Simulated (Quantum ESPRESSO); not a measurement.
# The (100) face of bcc K (6-atom slab): surface electronic structure

Aim: the bands that angle-resolved photoemission would see on the (100) face of bcc K (6-atom slab), and the vacuum level.

Program: Quantum ESPRESSO 7.5. Level of theory: DFT, PBEsol, plane waves, ultrasoft GBRV pseudopotentials, scalar-relativistic. Results are calculated unless marked as measured.

Report form: the programs' logs are mostly left out.

The database entry behind the starting cell lists a temperature near 5 K, so it need not match the best structure at ambient conditions.

## Step 1: The structure

It takes space group Im-3m (No. 229, cubic). The conventional cell has a = 5.225 Å, b = 5.225 Å, c = 5.225 Å, α = 90.00°, β = 90.00°, γ = 90.00°. K has 8 K at 4.52 Å nearest.

## Step 2: The crystal that the slab is cut from

The crystal itself, as given and without relaxation, is the reference for what the surface changes.

scf.in reads:

```
&control
  calculation = 'scf'
  prefix = 'pes'
  outdir = './tmp'
  pseudo_dir = './pp'
  tprnfor = .true.
  tstress = .true.
/
&system
  ibrav = 0
  nat = 1
  ntyp = 1
  ecutwfc = 40.0
  ecutrho = 200.0
  occupations = 'smearing'
  nbnd = 9
  smearing = 'fd'
  degauss = 0.00367
/
&electrons
  conv_thr = 6e-09
  mixing_beta = 0.5
  electron_maxstep = 120
/
ATOMIC_SPECIES
K 39.0983 k_pbesol_v1.4.uspp.F.UPF
CELL_PARAMETERS angstrom
 -2.612500000 2.612500000 2.612500000
 2.612500000 -2.612500000 2.612500000
 2.612500000 2.612500000 -2.612500000
ATOMIC_POSITIONS crystal
K 0.000000000 0.000000000 0.000000000
K_POINTS automatic
6 6 6 0 0 0
```

Started as:

```
> OMP_NUM_THREADS=1 mpirun -n 4 pw.x -nk 4 -in scf.in > scf.out
```

It took 2.6 s on 4 MPI ranks of Intel Xeon 6975P-C (Granite Rapids), shared host; 9.8 s of CPU time.

This step gave:

```yaml
free_energy: -774.4121 eV
fermi_energy: 1.887 eV
pressure: -0.5470 GPa
```

The run ends at a pressure of -0.55 GPa.

## Step 3: Relaxation

System of this step: K. The cell holds 6 atoms: 6 K. Its edges and angles: a = 5.225 Å, b = 5.225 Å, c = 26.062 Å, α = 90.0°, β = 90.0°, γ = 90.0°. It derives from K. How the cell was made: stoichiometric; both faces alike. Regions: L1, 1 atom (1 K); L2, 1 atom (1 K); L3, 1 atom (1 K); rest, 3 atoms (3 K). Vacuum lies along c.

The cut or typed positions aren't at rest, and spectra shift with geometry, so the relaxation comes first. 2 atoms are held to stand for the bulk.

relax.in reads:

```
&control
  calculation = 'relax'
  prefix = 'pes'
  outdir = './tmp'
  pseudo_dir = './pp'
  tprnfor = .true.
  nstep = 45
  forc_conv_thr = 0.00117
/
&system
  ibrav = 0
  nat = 6
  ntyp = 1
  ecutwfc = 40.0
  ecutrho = 200.0
  occupations = 'smearing'
  nbnd = 35
  smearing = 'fd'
  degauss = 0.00367
/
&electrons
  conv_thr = 3.6e-08
  mixing_beta = 0.3
  electron_maxstep = 120
  mixing_mode = 'local-TF'
/
&ions
/
ATOMIC_SPECIES
K 39.0983 k_pbesol_v1.4.uspp.F.UPF
CELL_PARAMETERS angstrom
 5.225000000 0.000000000 0.000000000
 0.000000000 5.225000000 0.000000000
 0.000000000 0.000000000 26.062500000
ATOMIC_POSITIONS crystal
K 1.000000000 1.000000000 0.750599520
K 0.500000000 0.500000000 0.650359712
K 1.000000000 1.000000000 0.550119904 0 0 0
K 0.500000000 0.500000000 0.449880096 0 0 0
K 1.000000000 1.000000000 0.349640288
K 0.500000000 0.500000000 0.249400480
K_POINTS automatic
6 6 1 0 0 0
```

Started as:

```
> OMP_NUM_THREADS=1 mpirun -n 4 pw.x -nk 4 -in relax.in > relax.out
```

Run time: 2.1 min. Hardware: 4 MPI ranks; 8.5 min of CPU time.

No atom moved by 0.005 Å in the relaxation.

Numbers from this step:

```yaml
free_energy: -4646.1440 eV
fermi_energy: 0.2864 eV
```

## Step 4: Self-consistent run

The self-consistent run comes first.

scf.in reads:

```
&control
  calculation = 'scf'
  prefix = 'pes'
  outdir = './tmp'
  pseudo_dir = './pp'
  tprnfor = .true.
/
&system
  ibrav = 0
  nat = 6
  ntyp = 1
  ecutwfc = 40.0
  ecutrho = 200.0
  occupations = 'smearing'
  nbnd = 50
  smearing = 'fd'
  degauss = 0.00367
/
&electrons
  conv_thr = 3.6e-08
  mixing_beta = 0.3
  electron_maxstep = 120
  mixing_mode = 'local-TF'
/
ATOMIC_SPECIES
K 39.0983 k_pbesol_v1.4.uspp.F.UPF
CELL_PARAMETERS angstrom
 5.224999970 0.000000000 0.000000000
 0.000000000 5.224999970 0.000000000
 0.000000000 0.000000000 26.062498420
ATOMIC_POSITIONS crystal
K 1.000000000 1.000000000 0.750599550
K 0.500000000 0.500000000 0.650359740
K 1.000000000 1.000000000 0.550119930
K 0.500000000 0.500000000 0.449880110
K 1.000000000 1.000000000 0.349640300
K 0.500000000 0.500000000 0.249400490
K_POINTS automatic
8 8 1 0 0 0
```

Started as:

```
> OMP_NUM_THREADS=1 mpirun -n 4 pw.x -nk 4 -in scf.in > scf.out
```

Elapsed: 1.8 min, on 4 MPI ranks; 7.1 min of CPU time.

Numbers from this step:

```yaml
free_energy: -4646.1293 eV
fermi_energy: 0.2875 eV
```

## Step 5: Planar potential and vacuum level

pp.x writes the bare plus Hartree potential and average.x takes its planar mean, whose flat part in the vacuum is the vacuum level.

pp.in reads:

```
&inputpp
  prefix = 'pes'
  outdir = './tmp'
  filplot = 'v.dat'
  plot_num = 11
/
```

average.in reads:

```
1
v.dat
1.0
400
3
3.779
```

Started as:

```
> OMP_NUM_THREADS=1 pp.x -in pp.in > pp.out
> OMP_NUM_THREADS=1 average.x < average.in > average.out
```

The job ended after 3.3 s (1 MPI rank).

This step gave:

| Quantity | Value |
| --- | --- |
| work function, upper face | 2.263 eV |
| work function, lower face | 2.263 eV |

The planar mean, electrostatic potential oscillates, so the rows of the table below give means over windows of 2.61 Å about each position, cut where the curve ends. Its maxima inside the range that stand out by 2 % of the span (Å: eV): 7.8: 0.957, 10.4: 0.940, 13.0: 0.923, 15.6: 0.940, 18.2: 0.957. Its minima: 6.5: -4.90, 9.1: -4.73, 11.7: -4.77, 14.3: -4.77, 16.9: -4.73, 19.5: -4.90.

From the Fermi level. Table of planar mean, electrostatic potential by z; means over each step:

| z (Å) | planar mean, electrostatic potential (eV) |
| --- | --- |
| 1.30 | 2.26 |
| 3.92 | 2.02 |
| 6.53 | -1.23 |
| 9.14 | -1.17 |
| 11.75 | -1.21 |
| 14.36 | -1.21 |
| 16.97 | -1.17 |
| 19.58 | -1.23 |
| 22.19 | 2.03 |
| 24.80 | 2.26 |

## Step 6: Projected DOS and spectra

projwfc.x splits the states by atom and shell, which the spectra need, since each shell has its own cross section.

projwfc.in reads:

```
&projwfc
  prefix = 'pes'
  outdir = './tmp'
  filpdos = 'pes'
  ngauss = 0
  degauss = 0.01102
  DeltaE = 0.05
  Emin = -29.71
  Emax = 12.29
/
```

Started as:

```
> OMP_NUM_THREADS=1 mpirun -n 4 projwfc.x -in projwfc.in > projwfc.out
```

Wall time 1.7 s (4 MPI ranks); 6.3 s of CPU time.

Numbers from this step:

```
zero of energy                                 : Fermi level
share of occupied states in no projected shell : 0.0015 of the occupied states in the window
DOS at the Fermi level                         : 4.635 states/eV/cell
```

The DOS has structure finer than the step of the table below, so its rows give means over 1 eV, whole bins alone (the curve runs from -17.9 to 3.73 eV). Peaks (eV: height): total -15.6: 82.8, 3.2: 17.6; K 4p 1.0: 7.15, 1.6: 7.47, 2.2: 7.24, 2.7: 5.95; K 4s -0.9: 1.71, -0.3: 2.00, 0.4: 2.16, 2.2: 1.70; K 3p -15.6: 81.7.

DOS against E, zero at the Fermi level; means over each step; values in states/eV/cell:

| E (eV) | total | K 4p | K 4s | K 3p |
| --- | --- | --- | --- | --- |
| -17 | 0 | 0 | 0 | 0 |
| -16 | 26.7 | 0.231 | 0.0291 | 26.5 |
| -15 | 9.25 | 0.0972 | 0.0115 | 9.15 |
| -14 | 0 | 0 | 0 | 0 |
| -13 | 0 | 0 | 0 | 0 |
| -12 | 0 | 0 | 0 | 0 |
| -11 | 0 | 0 | 0 | 0 |
| -10 | 0 | 0 | 0 | 0 |
| -9 | 0 | 0 | 0 | 0 |
| -8 | 0 | 0 | 0 | 0 |
| -7 | 0 | 0 | 0 | 0 |
| -6 | 0 | 0 | 0 | 0 |
| -5 | 0 | 0 | 0 | 0 |
| -4 | 0 | 0 | 0 | 0 |
| -3 | 0 | 0 | 1.5e-5 | 0 |
| -2 | 0.858 | 0.229 | 0.628 | 0 |
| -1 | 2.92 | 1.45 | 1.45 | 0 |
| 0 | 5.14 | 3.16 | 1.84 | 0 |
| 1 | 7.69 | 5.70 | 1.29 | 0 |
| 2 | 10.5 | 6.14 | 1.35 | 0 |
| 3 | 13.7 | 4.68 | 1.33 | 0 |

Simulated valence spectra by photon energy, shown to 13 eV, since a deeper line would dwarf them at some energies; the 100 % can be that line's tail at the edge; this run's widths, added to any smearing of the DOS itself: Gaussian 0.1 eV, Lorentzian 0.2 eV plus 0.03 an eV of depth. Intensity against binding energy, zero at the Fermi level; values in % of the maximum within 13 eV:

| binding energy (eV) | 21.2 eV | 40.8 eV | 1486.7 eV | 5414.7 eV |
| --- | --- | --- | --- | --- |
| -1.0 | 2.24 | 4.00 | 3.49 | 4.58 |
| -0.5 | 5.62 | 6.22 | 5.06 | 8.01 |
| 0.0 | 53.8 | 35.9 | 24.9 | 53.2 |
| 0.5 | 91.4 | 57.3 | 41.6 | 93.4 |
| 1.0 | 78.6 | 50.4 | 37.5 | 86.9 |
| 1.5 | 56.4 | 36.3 | 29.2 | 69.0 |
| 2.0 | 27.2 | 18.6 | 16.9 | 38.3 |
| 2.5 | 4.70 | 6.85 | 6.27 | 9.44 |
| 3.0 | 1.86 | 5.65 | 5.25 | 6.18 |
| 3.5 | 1.07 | 5.59 | 5.26 | 5.58 |
| 4.0 | 0.709 | 5.81 | 5.51 | 5.55 |
| 4.5 | 0.508 | 6.19 | 5.90 | 5.75 |
| 5.0 | 0.384 | 6.68 | 6.38 | 6.11 |
| 5.5 | 0.301 | 7.28 | 6.97 | 6.59 |
| 6.0 | 0.242 | 8.00 | 7.67 | 7.19 |
| 6.5 | 0.199 | 8.85 | 8.51 | 7.92 |
| 7.0 | 0.167 | 9.86 | 9.49 | 8.80 |
| 7.5 | 0.142 | 11.1 | 10.7 | 9.87 |
| 8.0 | 0.122 | 12.5 | 12.1 | 11.2 |
| 8.5 | 0.107 | 14.3 | 13.8 | 12.7 |
| 9.0 | 0.0936 | 16.5 | 16.0 | 14.7 |
| 9.5 | 0.0829 | 19.2 | 18.7 | 17.1 |
| 10.0 | 0.0739 | 22.7 | 22.1 | 20.3 |
| 10.5 | 0.0663 | 27.3 | 26.6 | 24.4 |
| 11.0 | 0.0599 | 33.3 | 32.6 | 29.9 |
| 11.5 | - | 41.7 | 40.9 | 37.5 |
| 12.0 | - | 53.6 | 52.9 | 48.5 |
| 12.5 | - | 71.6 | 71.0 | 65.1 |

Maxima picked by a test of local sharpness, so broad peaks and shoulders can be missing; peaks within 0.45 eV of a curve's cut are left out. Valence peaks, by row:

| photon energy (eV) | binding energy (eV) | height (% of the maximum within 13 eV) | main shell | its share (%) |
| --- | --- | --- | --- | --- |
| 21.2 | 0.2975 | 100 | K 4s | 67.26 |
| 40.8 | 15.75 | 5170 | K 3p | 99.96 |
| 40.8 | 0.7975 | 54.62 | K 4s | 75.48 |
| 40.8 | 0.2975 | 63.8 | K 4s | 71.96 |
| 1487 | 15.6 | 5019 | K 3p | 99.96 |
| 1487 | 0.7975 | 39.68 | K 4s | 74.58 |
| 1487 | 0.3475 | 44.61 | K 4s | 71.87 |
| 5415 | 15.6 | 4610 | K 3p | 99.94 |
| 5415 | 0.8475 | 91.18 | K 4s | 89.98 |
| 5415 | 0.3475 | 100 | K 4s | 88.44 |

The broadened DOS, unweighted empty DOS by E, zero at the Fermi level; read off at these points:

E (eV), broadened DOS, unweighted empty DOS (states/eV/cell) and a bar:
```
    -0.97        0.0 
    -0.77        0.0 
    -0.57        0.0 
    -0.37        0.2 
    -0.17        1.1 ##
     0.03        2.9 ######
     0.23        4.9 ##########
     0.43        6.0 ############
     0.63        6.4 #############
     0.83        7.2 ###############
     1.03        8.2 #################
     1.13        8.5 ##################
     1.33        8.9 ###################
     1.53        9.7 ####################
     1.73       10.4 ######################
     1.93       10.6 ######################
     2.13       10.7 ######################
     2.33       10.5 ######################
     2.53       10.9 #######################
     2.73       12.1 #########################
     2.93       13.2 ############################
     3.13       14.4 ##############################
```

Recipe: projected DOS times atomic cross section and asymmetry factor (linear light, 54.7° from the polarisation), occupied states only, Fermi edge at 300 K, a Lorentzian width of 0.2 eV growing by 0.03 eV per eV of binding energy, and a resolution of 0.1 eV. Each atom is damped by exp[−depth/(λ cos θ)], θ = 45° from the normal, λ from the universal curve. Curves are cut 10 eV under the photon energy, above any shell that the free atom's threshold puts out of reach, or at the lower edge of the window: 11.2 eV at 21.2 eV, 17.9 eV at 40.8 eV, 17.9 eV at 1486.7 eV and 17.9 eV at 5414.7 eV. Matrix elements of the solid and inelastic losses aren't modelled, nor non-dipole terms, which matter above 3 keV.

How the area divides among the shells (%):

| shell | 21.2 eV | 40.8 eV | 1486.7 eV | 5414.7 eV |
| --- | --- | --- | --- | --- |
| K 4s | 74.0 | 1.2 | 0.9 | 2.7 |
| K 3p | 0.0 | 98.5 | 98.9 | 97.1 |
| K 4p | 26.0 | 0.3 | 0.2 | 0.2 |

Cross sections used, in Mb an electron:

| shell | 21.2 eV | 40.8 eV | 1486.7 eV | 5414.7 eV |
| --- | --- | --- | --- | --- |
| K 4s | 0.052 | 0.026 | 9.0e-5 | 4.5e-6 |
| K 3p | - | 0.19 | 8.2e-4 | 1.4e-5 |
| K 4p | 0.019 | 0.0069 | 1.9e-5 | 3.2e-7 |

At the Fermi level the DOS is 4.63 states/eV a cell, and on the broadened curves K 4p holds 62 % of the total there.

## Step 7: Bands by layer

The bands are solved at chosen points on the fixed potential, and their plane-wave coefficients give each state's share by layer.

bands.in, as its differences from scf.in of step 4:

```diff
@@ -1,3 +1,3 @@
 &control
-  calculation = 'scf'
+  calculation = 'bands'
   prefix = 'pes'
@@ -5,3 +5,3 @@
   pseudo_dir = './pp'
-  tprnfor = .true.
+  verbosity = 'high'
 /
@@ -23,2 +23,3 @@
   mixing_mode = 'local-TF'
+  diago_full_acc = .true.
 /
@@ -37,3 +38,12 @@
 K 0.500000000 0.500000000 0.249400490
-K_POINTS automatic
-8 8 1 0 0 0
+K_POINTS crystal
+48
+ 0.50000000 0.50000000 0.00000000 1
+ 0.47500000 0.47500000 0.00000000 1
+ 0.45000000 0.45000000 0.00000000 1
+ 0.42500000 0.42500000 0.00000000 1
+ 0.40000000 0.40000000 0.00000000 1
+ 0.37500000 0.37500000 0.00000000 1
+ ! [... 40 more points ...]
+ 0.50000000 0.42857143 0.00000000 1
+ 0.50000000 0.46428571 0.00000000 1
```

Started as:

```
> OMP_NUM_THREADS=1 mpirun -n 4 pw.x -nk 4 -in bands.in > bands.out
```

Run time: 4 min. Hardware: 4 MPI ranks; 16 min of CPU time.

A(k,E), total over k along the path and E. Zero: Fermi level.

Ten even steps from '0' (0.0 eV⁻¹) to '9' (11.6 eV⁻¹), each cell a mean:
```
322455555469999999999963123223
775334666653233333334577643577
443466543222222223333334676444
346755445444444433232222466543
776455443221112333222222235777
976543211011111123322322223368
222111110111111111332333333432
001211111111111111123334432100
000011111100000111122221000000
000001221111111111210000000000
000000011222122211000000000000
000000000000100000000000000000
000000000000000000000000000000
000000000000000000000000000000
000000000000000000000000000000
000000000000000000000000000000
000000000000000000000000000000
000000000000000000000000000000
000000000000000000000000000000
000000000000000000000000000000
000000000000000000000000000000
000000000000000000000000000000
```
Columns: k along the path (Å⁻¹) from 0 to 2.05; rows upwards: E (eV) from -7.7 to 3.60.

A(k,E), top over k along the path and E. Zero: Fermi level.

Ten even steps from '_' (0.00 eV⁻¹) to '@' (2.72 eV⁻¹), each cell a mean:
```
::::--****++++==++============++++++++++++++++--..--====::::
@@@@##==--==++++====--::::::::::--::::::--====++**==--++@@@@
++++==++**++==--::::::::::::::::::------------==++####**++++
--++****++==========----------==--------::::::::--========--
**++==--==--::::::............::::::::::::--::::::----++**##
==------::........____......____..::::::::------::::------==
__..............__..................::::::--------::::::..__
______................................::::::::::::..________
__________..........__________............__________________
______________......................________________________
____________________............____________________________
____________________________________________________________
____________________________________________________________
____________________________________________________________
____________________________________________________________
____________________________________________________________
____________________________________________________________
____________________________________________________________
____________________________________________________________
____________________________________________________________
____________________________________________________________
____________________________________________________________
```
Columns: k along the path (Å⁻¹) from 0 to 2.05; rows upwards: E (eV) from -7.7 to 3.60.

A(k,E), middle over k along the path and E. Zero: Fermi level.

Values in eV⁻¹, 12 rows by 16 columns, each cell a mean:
```
0.60 0.41 0.39 0.76 0.88 1.06 1.31 1.31 1.33 1.24 1.19 1.21 0.87 0.43 0.42 0.60
0.55 0.72 1.01 0.76 0.67 0.47 0.47 0.45 0.43 0.40 0.43 0.40 0.65 1.02 0.74 0.56
1.29 1.07 0.97 0.86 0.58 0.45 0.37 0.42 0.52 0.50 0.39 0.40 0.41 0.50 1.10 1.34
0.88 0.72 0.37 0.17 0.19 0.17 0.17 0.17 0.20 0.41 0.50 0.51 0.52 0.61 0.75 0.82
0.04 0.21 0.33 0.27 0.26 0.22 0.15 0.18 0.26 0.27 0.46 0.60 0.58 0.48 0.11 0.04
0.01 0.01 0.06 0.26 0.30 0.29 0.27 0.29 0.30 0.29 0.13 0.03 0.02 0.02 0.01 0.01
0.01 0.01 0.01 0.01 0.03 0.10 0.18 0.14 0.04 0.02 0.01 0.01 0.01 0.01 0.01 0.01
0.00 0.00 0.00 0.00 0.01 0.01 0.01 0.01 0.01 0.01 0.00 0.00 0.00 0.00 0.00 0.00
0.00 0.00 0.00 0.00 0.00 0.00 0.00 0.00 0.00 0.00 0.00 0.00 0.00 0.00 0.00 0.00
0.00 0.00 0.00 0.00 0.00 0.00 0.00 0.00 0.00 0.00 0.00 0.00 0.00 0.00 0.00 0.00
0.00 0.00 0.00 0.00 0.00 0.00 0.00 0.00 0.00 0.00 0.00 0.00 0.00 0.00 0.00 0.00
0.00 0.00 0.00 0.00 0.00 0.00 0.00 0.00 0.00 0.00 0.00 0.00 0.00 0.00 0.00 0.00
```
Columns: k along the path (Å⁻¹) from 0 to 2.05; rows upwards: E (eV) from -7.7 to 3.60.

Peaks of A(k,E) at the labelled points: for each region the eleven nearest the zero at most, each over 6 % of that point's highest, and the highest may be left out; weight and spread sum the levels within three half widths or 0.3 eV, so near peaks share levels. Peaks of the spectral function, the first 40 of 87 rows:

| point | weight on | E (eV) | A (1/eV) | weight near the peak | rms spread of levels (eV) |
| --- | --- | --- | --- | --- | --- |
| M | total | 0.56 | 9.963 | 4 | 0.098 |
| M | total | 0.74 | 11.76 | 8 | 0.163 |
| M | total | 0.94 | 17.37 | 6 | 0.094 |
| M | total | 1.34 | 13.34 | 4 | 0.044 |
| M | total | 1.8 | 8.891 | 2 | 0 |
| M | total | 2.34 | 9.201 | 2 | 0 |
| M | total | 2.68 | 12.17 | 4 | 0.054 |
| M | total | 2.74 | 12.2 | 6 | 0.157 |
| M | total | 3.04 | 9.283 | 4 | 0.133 |
| M | total | 3.54 | 8.374 | 2 | 0 |
| M | top | 0.56 | 0.607 | 0.191 | 0.097 |
| M | top | 0.94 | 2.492 | 0.682 | 0.069 |
| M | top | 1.38 | 3.417 | 1.027 | 0.044 |
| M | top | 1.82 | 2.034 | 0.453 | 0 |
| M | top | 2.34 | 2.512 | 0.536 | 0 |
| M | top | 2.68 | 4.398 | 1.476 | 0.054 |
| M | top | 2.74 | 4.3 | 1.9 | 0.142 |
| M | top | 3.02 | 2.127 | 1.135 | 0.129 |
| M | top | 3.54 | 1.594 | 0.372 | 0 |
| M | middle | 0.56 | 2.566 | 1.14 | 0.097 |
| M | middle | 0.74 | 2.858 | 1.314 | 0.132 |
| M | middle | 1.32 | 2.791 | 0.848 | 0.043 |
| M | middle | 1.8 | 0.619 | 0.114 | 0 |
| M | middle | 2.34 | 1.547 | 0.369 | 0 |
| M | middle | 2.68 | 0.396 | 0.082 | 0.054 |
| M | middle | 2.76 | 0.413 | 0.389 | 0.132 |
| M | middle | 3.04 | 1.301 | 0.35 | 0.087 |
| M | middle | 3.54 | 1.381 | 0.336 | 0 |
| Γ | total | -2.1 | 4.216 | 1 | 0 |
| Γ | total | -1.74 | 4.226 | 1 | 0 |
| Γ | total | -1.16 | 4.177 | 1 | 0 |
| Γ | total | -0.44 | 4.157 | 1 | 0 |
| Γ | total | 0.28 | 4.183 | 1 | 0 |
| Γ | total | 1 | 4.287 | 1 | 0 |
| Γ | total | 1.54 | 5.035 | 2 | 0.102 |
| Γ | total | 1.74 | 5.843 | 4 | 0.185 |
| Γ | total | 1.9 | 6.262 | 3 | 0.12 |
| Γ | total | 2.02 | 5.783 | 3 | 0.12 |
| Γ | total | 2.52 | 4.99 | 2 | 0.105 |
| Γ | top | -2.1 | 0.281 | 0.059 | 0 |

[end of part 1 of 2]

[Logs are printed without paths, hosts, clocks, repeated set-up lines and the standing remarks that a program may print on its own settings, such as how far it seeks lower states.]

[Hosts, paths, dates, database ids (printed as entryN), source tags and the programs' standing remarks are cut or masked in the printed files.]

[Maps of the electrostatic potential energy from the unnamed code leave out the sawtooth potential of an applied field or a dipole correction, so their vacuum need not be flat; work functions include it.]
